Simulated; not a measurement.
## Quasiparticle gap of PtSe2 (1T monolayer)

How far does one-shot GW move the PBEsol gap of PtSe2 (1T monolayer)?

Program: an electronic-structure code. Level of theory: PBEsol, then G0W0 on it, plane waves, PAW. Results are calculated unless marked as measured.

**What was measured.**

- Gap 1.9 ± 0.05 eV: quasiparticle gap from STS, domains aligned with graphene; scanning tunneling spectroscopy; 8.5 K; monolayer (MBE-grown monolayer on epitaxial bilayer graphene, twist angle near 0 deg) on bilayer graphene on SiC(0001) (“Angular dependence of the interlayer coupling at the interface between two dimensional materials 1T-PtSe2 and graphene”, 2023, arxiv:2311.08165).

- Gap 2 ± 0.1 eV: gap of 1 ML on HOPG, earlier report; monolayer on HOPG (quoted in “Atomic-layer controlled THz Spintronic emission from Epitaxially grown Two dimensional PtSe2/ferromagnet heterostructures”, 2023, arxiv:2305.06895).

- Gap 1.95 ± 0.05 eV: quasiparticle gap of 1 ML from STS, average over islands; scanning tunnelling spectroscopy; monolayer (MBE-grown monolayer islands on bilayer graphene) on bilayer graphene on SiC(0001) (“Atomic-layer controlled THz Spintronic emission from Epitaxially grown Two dimensional PtSe2/ferromagnet heterostructures”, 2023, arxiv:2305.06895).

## Step 1: Set-up

The cell holds 3 atoms: 1 Pt and 2 Se. Cell: a = 3.853 Å, b = 3.853 Å, c = 33.500 Å, α = 90.0°, β = 90.0°, γ = 120.0°. Vacuum lies along c.

The start is a generated structure, not a measured one. Spin-orbit coupling is left out unless a step names it. The Coulomb interaction is cut off across the vacuum.

## Step 2: Relaxation

Gaps follow bond lengths, so the structure is brought to rest first.

This step: DFT, PBEsol, plane waves, PAW; PAW set soft_1.

input.yaml reads:

```yaml
crystal:
  lattice:
    - [3.85274258, 0.0, 0.0]
    - [-1.92637129, 3.3365729485, 0.0]
    - [0.0, 0.0, 33.5]
  atoms:
    - { symbol: Pt, position: [0.0, 0.0, 0.5] }
    - { symbol: Se, position: [0.3333333333, 0.6666666667, 0.5467318156] }
    - { symbol: Se, position: [0.6666666667, 0.3333333333, 0.4532681844] }
  periodic: [true, true, false]
kpoints:
  mp_grid: { grid: [6, 6, 1] }
hamiltonian:
  xc: pbesol
  pseudopotentials: { kind: paw, paw: { folder: soft_1 }, xc_functional: pbe }
scf:
  occupations: { method: fermi_dirac, width: 0.02 }
relax:
  f_tol: 0.01
  max_steps: 100
  cell: {}
```

On the command line:

```
> dft run input.yaml --threads 3 --pin off --max-ram 92160MiB --backend cuda --events-out ev --progress --plain --runs-dir out --devices 1 --max-vram 13GiB
```

Numbers of over 12 decimals in the logs are rounded to 6 here.

What it wrote:

```text
GPUs: using 1 of 1 available (devices: 1).
Engine: dft, x86_64-unknown-linux-gnu
Pseudopotentials: kind: paw
Pseudopotential: Pt, paw, valence charge 18, recommended cutoff 420 eV (normal), soft_1/Pt.paw
Pseudopotential: Se, paw, valence charge 16, recommended cutoff 420 eV (normal), soft_1/Se.paw
Functional definition: PBEsol
  exchange = pbesol_x
  correlation = pbesol_c
device memory: the entry about to start is reckoned to put 3.5 GiB on a device that reports 40.4 GiB free (of which the cap on the GPU budget leaves the run 13.0 GiB)
GPU FFT provider: cuFFT
GPU libraries: cuBLAS 13.8.2, cuFFT 12.4.0, cuSOLVER 12.3.4
Crystal: 3 atoms, lattice volume = 430.641 Å³
Basis set: ecut = 420 eV, 8415 PW (Γ), exchange–correlation on 54×54×450 points (8 copies of the dense FFT grid, shifted against one another)
Bands: 30, of which v1, the nominal top of the filled ones, is band 25 counted from 1 (24 counted from 0)
Symmetry: 12 space group operations
Space group: P-3m1 (ITA 164), of the structure as read, at distance tolerance 7.6e-5 Å
k-points: 7 of 36
Non-local potential: Pt, projectors of the file, l = 0: 3, l = 1: 2, l = 2: 2, l = 3: 1
Non-local potential: Se, projectors of the file, l = 0: 2, l = 1: 2, l = 2: 3, l = 3: 1
PAW form: soft (Blöchl's): semilocal exchange-correlation on the pseudo side does not see the compensation charge
PAW frozen core: Pt, regenerated for the run's functional, and the local potential with it (the file was generated under x = pbe(κ = 0.804, μ = 0.219515), c = pbe(β = 0.066725))
PAW frozen core: Se, regenerated for the run's functional, and the local potential with it (the file was generated under x = pbe(κ = 0.804, μ = 0.219515), c = pbe(β = 0.066725))
PAW one-centre angular grid: Pt, 590 points (default); XC on 64 Gauss nodes
PAW one-centre angular grid: Se, 590 points (default); XC on 64 Gauss nodes
Initial density: superposition of atomic densities (neutral atoms: chi_scale 0, normalization atom)
Initial wavefunctions: pseudopotential atomic-orbital guess
GPU buffer pool allocated for 164025 grid points (all kernels)
GPU transforms: local potential and band sums: pruned to the plane-wave sphere, on 25×25×225
Functional: x = pbesol(κ = 0.804, μ = 0.123457), c = pbesol(β = 0.046)
SCF iter   1: F=—  HF=-23234.562541 eV  |F-HF|=—  |Δ(HF+E_count)|=         —  Δρ=3.21e-2  dr2=5.16e0  ethr=3.10e-3  ⟨swp⟩=13.9  Hψ=1262  notcnv=0
preconditioner: auto → Resta (q_TF=auto, 1.906 Å⁻¹)  ε∞=2.1  [insulator: Δε(μ)=1.358 eV  Ē_g=8.120 eV  σ=0.020 eV  W_gap=1.00  n_scr=38 (ndim 8)  ℏωp=8.4 eV  f_vac=0.794  D(μ)=0.00/eV (n_scr^D=0)  ε∞_Penn≈2.1  vacuum switching on, ρ_ref=4.8e-3 e/Å³]
SCF iter   2: F=—  HF=-23234.800226 eV  |F-HF|=—  |Δ(HF+E_count)|=   2.38e-1  Δρ=2.54e-2  dr2=6.74e0  ethr=3.10e-3  ⟨swp⟩=4.0  Hψ=581  notcnv=0  defer=6
SCF iter   3: F=—  HF=-23233.700102 eV  |F-HF|=—  |Δ(HF+E_count)|=    1.10e0  Δρ=7.75e-3  dr2=1.21e-1  ethr=3.10e-3  ⟨swp⟩=3.4  Hψ=435  notcnv=0  defer=2
SCF iter   4: F=—  HF=-23233.666427 eV  |F-HF|=—  |Δ(HF+E_count)|=   3.37e-2  Δρ=1.48e-3  dr2=1.27e-2  ethr=2.41e-4  ⟨swp⟩=3.7  Hψ=418  notcnv=0  defer=5
SCF iter   5: F=—  HF=-23233.664956 eV  |F-HF|=—  |Δ(HF+E_count)|=   1.47e-3  Δρ=2.43e-4  dr2=6.02e-4  ethr=2.55e-5  ⟨swp⟩=3.0  Hψ=330  notcnv=0  defer=5
SCF iter   6: F=—  HF=-23233.664904 eV  |F-HF|=—  |Δ(HF+E_count)|=   5.23e-5  Δρ=1.07e-4  dr2=8.53e-5  ethr=1.20e-6  ⟨swp⟩=3.0  Hψ=349  notcnv=0  defer=5
SCF iter   7: F=—  HF=-23233.665084 eV  |F-HF|=—  |Δ(HF+E_count)|=   1.80e-4  Δρ=2.33e-5  dr2=2.70e-6  ethr=1.71e-7  ⟨swp⟩=2.9  Hψ=313  notcnv=0  defer=5
SCF iter   8: F=—  HF=-23233.665086 eV  |F-HF|=—  |Δ(HF+E_count)|=   1.70e-6  Δρ=1.16e-5  dr2=1.33e-6  ethr=5.40e-9  ⟨swp⟩=3.0  Hψ=432  notcnv=0  defer=5
SCF iter   9: F=-23233.665086 eV  HF=-23233.665086 eV  |F-HF|=1.86e-8  |Δ(HF+E_count)|=   1.50e-7  Δρ=2.17e-6  dr2=5.68e-8  ethr=2.00e-10  ⟨swp⟩=5.4  Hψ=998  notcnv=0
SCF 1 converged in 9 iterations: F = -23233.665086 eV  dr2 = 5.68e-8
  greatest PAW one-centre occupation: 1.000 electrons in one spin orbital (limit 2), on the Se atom at site 2 (counted from 0), in its partial waves of l = 2
relax step   1: F+E_penalty+E_count = -23233.66508598 eV  Δ(F+E_penalty+E_count) = +0.000e0 eV  max|allowed force component| = 2.852e0 eV/Å  Δτ_max = 0.0000 Å  P = -9.446 N/m  Ω = 430.641 Å³  fix = [c, alpha, beta]  reactions: c -0.000 N/m  (9 SCF iters, dr2 threshold 1.00e-7 eV, accepted)
[...]
relax step   2: F+E_penalty+E_count = -23234.64608868 eV  Δ(F+E_penalty+E_count) = -9.810e-1 eV  max|allowed force component| = 1.415e0 eV/Å  Δτ_max = 0.1973 Å  P = -6.229 N/m  Ω = 423.217 Å³  energy of the carried Pulay correction = +1.587e-4 eV  fix = [c, alpha, beta]  reactions: c -0.000 N/m  (8 SCF iters, dr2 threshold 3.00e-7 eV, accepted)
[...]
relax step   3: F+E_penalty+E_count = -23234.80441686 eV  Δ(F+E_penalty+E_count) = -1.583e-1 eV  max|allowed force component| = 1.257e0 eV/Å  Δτ_max = 0.1606 Å  P = +4.361 N/m  Ω = 394.013 Å³  energy of the carried Pulay correction = +8.107e-4 eV  fix = [c, alpha, beta]  reactions: c +0.000 N/m  (7 SCF iters, dr2 threshold 3.00e-7 eV, accepted)
[...]
relax step   4: F+E_penalty+E_count = -23234.91723433 eV  Δ(F+E_penalty+E_count) = -1.128e-1 eV  max|allowed force component| = 1.677e-1 eV/Å  Δτ_max = 0.0850 Å  P = -1.107 N/m  Ω = 403.114 Å³  energy of the carried Pulay correction = +6.026e-4 eV  fix = [c, alpha, beta]  reactions: c -0.000 N/m  (7 SCF iters, dr2 threshold 3.00e-7 eV, accepted)
[...]
relax step   5: F+E_penalty+E_count = -23234.92264774 eV  Δ(F+E_penalty+E_count) = -5.413e-3 eV  max|allowed force component| = 1.173e-2 eV/Å  Δτ_max = 0.0029 Å  P = -0.215 N/m  Ω = 399.245 Å³  energy of the carried Pulay correction = +6.905e-4 eV  fix = [c, alpha, beta]  reactions: c -0.000 N/m  (5 SCF iters, dr2 threshold 3.00e-7 eV, accepted)
[...]
relax step   6: F+E_penalty+E_count = -23234.92294546 eV  Δ(F+E_penalty+E_count) = -2.977e-4 eV  max|allowed force component| = 5.979e-3 eV/Å  Δτ_max = 0.0023 Å  P = +0.001 N/m  Ω = 397.852 Å³  energy of the carried Pulay correction = +7.223e-4 eV  fix = [c, alpha, beta]  reactions: c +0.000 N/m  (5 SCF iters, dr2 threshold 6.72e-8 eV, accepted)
[...]
relax step   7: F+E_penalty+E_count = -23234.92170444 eV  Δ(F+E_penalty+E_count) = +1.241e-3 eV  max|allowed force component| = 6.675e-3 eV/Å  Δτ_max = 0.0000 Å  P = +0.010 N/m  Ω = 397.852 Å³  fix = [c, alpha, beta]  reactions: c +0.000 N/m  stress off target by 1.04e-2 N/m on what of the cell is left free  SCF on the basis re-selected at this cell (its energy is not comparable with the rows above)  (7 SCF iters)
basis re-selected at this cell: Δ(F+E_penalty+E_count) = +1.241e-3 eV, ΔP = +0.009 N/m vs the last step (what re-selecting the basis moved, of the pressure what is left beyond the Pulay correction that the steps carried, after the strain that the cell walked since its last selection, with what the two solves' SCF thresholds leave and, on support functions, any second-order correction that the steps lacked; it is no measure of the basis error at this ecutwfc). The dense FFT grid was sized anew with the basis: this SCF ran on 25×25×225 points, the steps before it on 27×27×225, so part of this shift can come from that change (see relax.cell in the input reference). [rest of the remark cut]
SCF converged after 7 iterations
Free energy (F): -23234.921704 eV
Harris-Foulkes:  -23234.921704 eV  (|F-HF|=1.06e-10)
Internal energy: -23234.921704 eV  (E = F + TS)
E sigma→0 (E₀):  -23234.921704 eV
Fermi energy:    -4.905908 eV
--- Per-component energies (eV) ---
  E_band       = -1853.363936
  E_kinetic    = 817.395826
  E_local      = -141682.795128  (includes V_loc(G=0)·N_el)
  E_nonlocal   = -497.856974
  E_hartree    = 70330.440826
  E_xc         = -399.680074
  E_vxc        = -450.903990  (∫ρ·V_xc dr)
  E_paw        = -13519.147769  (= ΣΔE_a)
  E_vpaw       = -700.085730  (= ΣTr[D̂ρ^β])
  E_aug_tail   = 0.000395  (compensation charges beyond the density's cutoff)
  E_ewald      = 61714.417258
  E_core_change = 2.303935  (= ΣΔE_core)
  E_smearing   = -0.000000  (= −TS)
  E_closure    = 0.000000  (closes the sum)
  Σ components = -23234.921704   (vs F -23234.921704, Δ=0.00e0)
--- Forces (eV/Å), atoms counted from 1 ---
  atom   1  Pt     0.00000000     0.00000000     0.00000000
  atom   2  Se     0.00000000    -0.00000000     0.00667518
  atom   3  Se     0.00000000     0.00000000    -0.00667518
  max |Σ_I F_I| component: 8.67e-19 eV/Å
--- 2D stress c σ (N/m, compression-positive) ---
        0.010402       0.000000       0.000000
        0.000000       0.010402       0.000000
        0.000000       0.000000       0.000000
  P = ½ c Tr σ = 0.0104 N/m
--- Band table (eV; the first three rows and the last of 7) ---
  k-point 0: bands = [... 21 lower, -6.9664, -6.3553, -5.7515, -5.7515, -2.6583, -2.6583, -1.1034 (-1.1034°), -0.5092, ... 1 higher]
  k-point 1: bands = [... 21 lower, -7.7209, -5.9571, -5.8961, -5.8249, -4.0595, -3.0003, -0.2772 (-0.2774°), 0.0097, ... 1 higher]
  k-point 2: bands = [... 21 lower, -8.0812, -7.1382, -6.6315, -6.2993, -3.8925, -3.0426, -0.7547, 0.8593, ... 1 higher]
  k-point 6: bands = [... 21 lower, -8.3512, -8.0511, -6.7270, -6.7270, -3.8996, -3.8996, 0.4755, 2.5007, ... 1 higher]
  ° read free of the cell's end (the report's vacuum.weakly_bound_levels)
--- Relaxed structure (6 steps of the walk, 6 accepted, 1 SCFs on fresh bases) ---
  F+E_penalty+E_count = -23234.92170444 eV   max|allowed force component| = 6.675e-3 eV/Å   (the final SCF, on the basis selected at the relaxed cell)
  cell:  # Å, volume = 397.8522 Å³
    - [3.703166, 0, 0]
    - [-1.851583, 3.207036, 0]
    - [0, 0, 33.5]
  atoms:
    - { symbol: Pt, position: [0, 0, 0.5] }
    - { symbol: Se, position: [0.333333, 0.666667, 0.538568] }
    - { symbol: Se, position: [0.666667, 0.333333, 0.461432] }
```

Run time: 13 s. Hardware: 1 × NVIDIA H100 80GB HBM3 (shared by 6 runs) with 3 threads of AMD EPYC 7R13 (Zen 3), shared host; peak memory 1 GiB; 16 s of CPU time.

Step by step:

```
step  energy less that of the first step (eV)  largest force component (eV/Å)  volume (Å³)
   1                                   0.0000                          2.8515       430.64
   2                                  -0.9810                          1.4147       423.22
   3                                  -1.1393                          1.2565       394.01
   4                                  -1.2521                          0.1677       403.11
   5                                  -1.2576                          0.0117       399.25
   6                                  -1.2579                          0.0060       397.85
  7*                                  -1.2566                          0.0067       397.85
```

Relaxation steps marked * repeat the geometry before them on a plane-wave basis chosen anew for their cell, so energy and pressure can jump there.

Forces are held to the 12 operations that the run works with; a distortion that breaks them can't arise in this run.

```
cell as run  before  after  change
      a (Å)   3.853  3.703  -3.9 %
      b (Å)   3.853  3.703  -3.9 %
```

The atoms that moved most (Å, along periodic axes as changes of fractional coordinates times the final cell, across vacuum about the mean position):

```
atom     dx     dy      dz  length
 Se2  0.000  0.000  -0.273   0.273
 Se3  0.000  0.000   0.273   0.273
```

The relaxed structure:

```xyz
3
Lattice="3.7032 0.0000 0.0000 -1.8516 3.2070 0.0000 0.0000 0.0000 33.5000" Properties=species:S:1:pos:R:3
Pt    0.0000    0.0000   16.7500
Se    0.0000    2.1380   18.0420
Se    1.8516    1.0690   15.4580
```

## Step 3: Bands along the symmetry lines

The cheap functional maps the bands first; the places of the edges decide which points the dearer methods must see.

The cell differs from the one that the last finished run ended in (c 33.500 → 28.400 Å).

input.yaml reads:

```yaml
crystal:
  lattice:
    - [3.7031659121, 0.0, 0.0]
    - [-1.851582956, 3.2070357543, 0.0]
    - [0.0, 0.0, 28.4]
  atoms:
    - { symbol: Pt, position: [0.0, 0.0, 0.5] }
    - { symbol: Se, position: [0.3333333333, 0.6666666667, 0.5454944555] }
    - { symbol: Se, position: [0.6666666667, 0.3333333333, 0.4545055445] }
  periodic: [true, true, false]
kpoints:
  mp_grid: { grid: [6, 6, 1] }
  band_path:
    path:
      - [0, 0, 0]
      - [0.5, 0, 0]
      - [0.3333333333333, 0.3333333333333, 0]
      - [0, 0, 0]
    npoints: 10
hamiltonian:
  xc: pbesol
  pseudopotentials: { kind: paw, paw: { folder: soft_1 }, xc_functional: pbe }
scf:
  occupations: { method: fermi_dirac, width: 0.02 }
  n_extra_bands: 5
output:
  eigenvalues: true
  forces: true
  stress: true
  write_density: true
  write_potential: true
  elf: true
  volumetric_format: npy
```

What it wrote:

```text
[...]
GPUs: using 1 of 1 available (devices: 1).
[...]
GPU FFT provider: cuFFT
GPU libraries: cuBLAS 13.8.2, cuFFT 12.4.0, cuSOLVER 12.3.4
Crystal: 3 atoms, lattice volume = 337.284 Å³
Basis set: ecut = 420 eV, 6635 PW (Γ), exchange–correlation on 50×50×384 points (8 copies of the dense FFT grid, shifted against one another)
Bands: 30, of which v1, the nominal top of the filled ones, is band 25 counted from 1 (24 counted from 0)
Symmetry: 12 space group operations
[...]
k-points: 7 of 36
[...]
GPU buffer pool allocated for 120000 grid points (all kernels)
[...]
SCF iter   1: F=—  HF=-23235.814423 eV  |F-HF|=—  |Δ(HF+E_count)|=         —  Δρ=3.51e-2  dr2=4.49e0  ethr=3.10e-3  ⟨swp⟩=13.1  Hψ=1288  notcnv=0
[...]
SCF iter   8: F=-23234.921706 eV  HF=-23234.921706 eV  |F-HF|=4.70e-8  |Δ(HF+E_count)|=   8.82e-7  Δρ=5.88e-6  dr2=8.03e-8  ethr=2.00e-10  ⟨swp⟩=26.7  Hψ=2467  notcnv=0
SCF 1 converged in 8 iterations: F = -23234.921706 eV  dr2 = 8.03e-8
[...]
NSCF: frozen V_eff on 31 k-points
WARN: The output density's exchange-correlation potential varies sharply where the density is thin. Do not read a vacuum level from v_tot or v_xc, or from such a field of the output density. On a cell that repeats whose density bears no net charge and no dipole along the vacuum's axis use v_es (v_loc + v_h of the components); under efield.dipole_correction with no amplitude use v_es + v_field, which holds any externa [...]
SCF converged after 8 iterations
Free energy (F): -23234.921706 eV
[...]
Internal energy: -23234.921706 eV  (E = F + TS)
E sigma→0 (E₀):  -23234.921706 eV
Fermi energy:    -4.906048 eV
[...]
--- Forces (eV/Å), atoms counted from 1 ---
  atom   1  Pt     0.00000000    -0.00000000     0.00000000
  atom   2  Se    -0.00000000     0.00000000     0.00666296
  atom   3  Se     0.00000000    -0.00000000    -0.00666296
  max |Σ_I F_I| component: 1.73e-18 eV/Å
--- 2D stress c σ (N/m, compression-positive) ---
        0.010643      -0.000000       0.000000
        0.000000       0.010643       0.000000
        0.000000       0.000000       0.000000
  P = ½ c Tr σ = 0.0106 N/m
--- Band table (eV; the first three rows and the last of 7) ---
  k-point 0: bands = [... 21 lower, -6.9665, -6.3555, -5.7516, -5.7516, -2.6584, -2.6584, -1.1033 (-1.1035°), -0.5077, ... 1 higher]
  k-point 1: bands = [... 21 lower, -7.7211, -5.9572, -5.8963, -5.8251, -4.0597, -3.0004, -0.2759 (-0.2773°), 0.0153, ... 1 higher]
  k-point 2: bands = [... 21 lower, -8.0814, -7.1383, -6.6317, -6.2995, -3.8926, -3.0427, -0.7549, 0.8598, ... 1 higher]
  k-point 6: bands = [... 21 lower, -8.3513, -8.0512, -6.7271, -6.7271, -3.8997, -3.8997, 0.4754, 2.5005, ... 1 higher]
  ° read free of the cell's end (the report's vacuum.weakly_bound_levels)
```

Elapsed: 9.5 s, on 1 × NVIDIA H100 80GB HBM3 (shared by 6 runs) with 3 threads; peak memory 1 GiB.

Reading the cycles: dr2 is the Hartree energy of the density residual (eV), the measure of convergence; HF is the Harris–Foulkes estimate of the energy, which meets the free energy F at convergence.

Numbers from this step:

```yaml
filled_bands: 25
gap: 1.424 eV
valence_top_at: k = (0.033, 0.033, 0.000)
conduction_bottom_at: k = (0.250, 0.000, 0.000)
least_direct_gap: 1.587 eV
cell_height: 28.40 Å
thickness_between_outer_atoms: 2.584 Å
ionisation_potential_top_face: 5.748 eV
electron_affinity_top_face: 4.323 eV
```

The gap is indirect, with the least direct gap 0.16 eV higher.

Electronic bands along the path, in eV, zero at the top of the highest nominally filled band:

```
  point  band 22  band 23  band 24  band 25  band 26  band 27  band 28  band 29
      Γ    -1.22    -0.61     0.00     0.00     3.09     3.09     4.64     5.24
halfway    -2.26    -0.59    -0.37    -0.20     1.42     2.65     5.53     6.12
      M    -2.35    -1.99    -1.90    -1.42     2.50     2.83     4.74     6.14
halfway    -2.43    -2.35    -1.23    -0.98     2.00     2.32     5.56     7.32
      K    -2.60    -2.30    -0.98    -0.98     1.85     1.85     6.22     8.25
halfway    -2.30    -0.88    -0.71    -0.01     1.80     1.90     6.34     6.36
      Γ    -1.22    -0.61     0.00     0.00     3.09     3.09     4.64     5.24
```

ELF in the ca plane at fractional y = 0.000, with atoms of Pt within 0.2 Å of it. It is the smooth field of the valence electrons, not physical close to the nuclei.

Values, 6 rows by 16 columns, each cell a mean:
```
0.00 0.00 0.00 0.00 0.00 0.00 0.04 0.23 0.52 0.47 0.18 0.02 0.00 0.00 0.00 0.00
0.00 0.00 0.00 0.00 0.00 0.04 0.24 0.42 0.34 0.35 0.40 0.19 0.02 0.00 0.00 0.00
0.00 0.00 0.00 0.00 0.01 0.13 0.55 0.62 0.31 0.39 0.64 0.47 0.08 0.00 0.00 0.00
0.00 0.00 0.00 0.00 0.01 0.10 0.48 0.59 0.31 0.38 0.60 0.40 0.06 0.00 0.00 0.00
0.00 0.00 0.00 0.00 0.00 0.02 0.14 0.32 0.38 0.36 0.30 0.10 0.01 0.00 0.00 0.00
0.00 0.00 0.00 0.00 0.00 0.00 0.03 0.24 0.56 0.52 0.18 0.02 0.00 0.00 0.00 0.00
```
Columns run along c (16.0 Å, from fractional 0.20 to 0.76 of the cell), rows up along a (3.7 Å). Atoms in or near the plane, at fractional coordinates: Pt at (0.50, 0.00).

Valence density in the ca plane at fractional y = 0.000, with atoms of Pt within 0.2 Å of it. It is the smooth field of the valence electrons, not physical close to the nuclei.

Values in units of 1e0 e/Å³, 6 rows by 16 columns, each cell a mean:
```
0.0 0.0 0.0 0.0 0.0 0.0 0.0 0.3 5.1 3.6 0.1 0.0 0.0 0.0 0.0 0.0
0.0 0.0 0.0 0.0 0.0 0.0 0.0 0.2 0.8 0.6 0.2 0.0 0.0 0.0 0.0 0.0
0.0 0.0 0.0 0.0 0.0 0.0 0.1 0.3 0.2 0.3 0.3 0.1 0.0 0.0 0.0 0.0
0.0 0.0 0.0 0.0 0.0 0.0 0.1 0.3 0.3 0.3 0.3 0.0 0.0 0.0 0.0 0.0
0.0 0.0 0.0 0.0 0.0 0.0 0.0 0.2 1.6 1.1 0.2 0.0 0.0 0.0 0.0 0.0
0.0 0.0 0.0 0.0 0.0 0.0 0.0 0.3 6.7 4.8 0.1 0.0 0.0 0.0 0.0 0.0
```
Columns run along c (16.0 Å, from fractional 0.20 to 0.76 of the cell), rows up along a (3.7 Å). Atoms in or near the plane, at fractional coordinates: Pt at (0.50, 0.00).

(Continued in part 2 of 2.)

[Paths, hosts, dates, memory and timing lines, banners, echoed tables and standing remarks are left out of the program output.]

[Logs are printed without paths, hosts, clocks, repeated set-up lines and the standing remarks that a program may print on its own settings, such as how far it seeks lower states.]

[Runs of the session that timed out or met a known fault of the program may be left out.]

[Cells called generated may have been cut or substituted from an entry of the Crystallography Open Database or the Materials Project.]

[Hosts, paths, dates, database ids (printed as entryN), source tags and the programs' standing remarks are cut or masked in the printed files.]
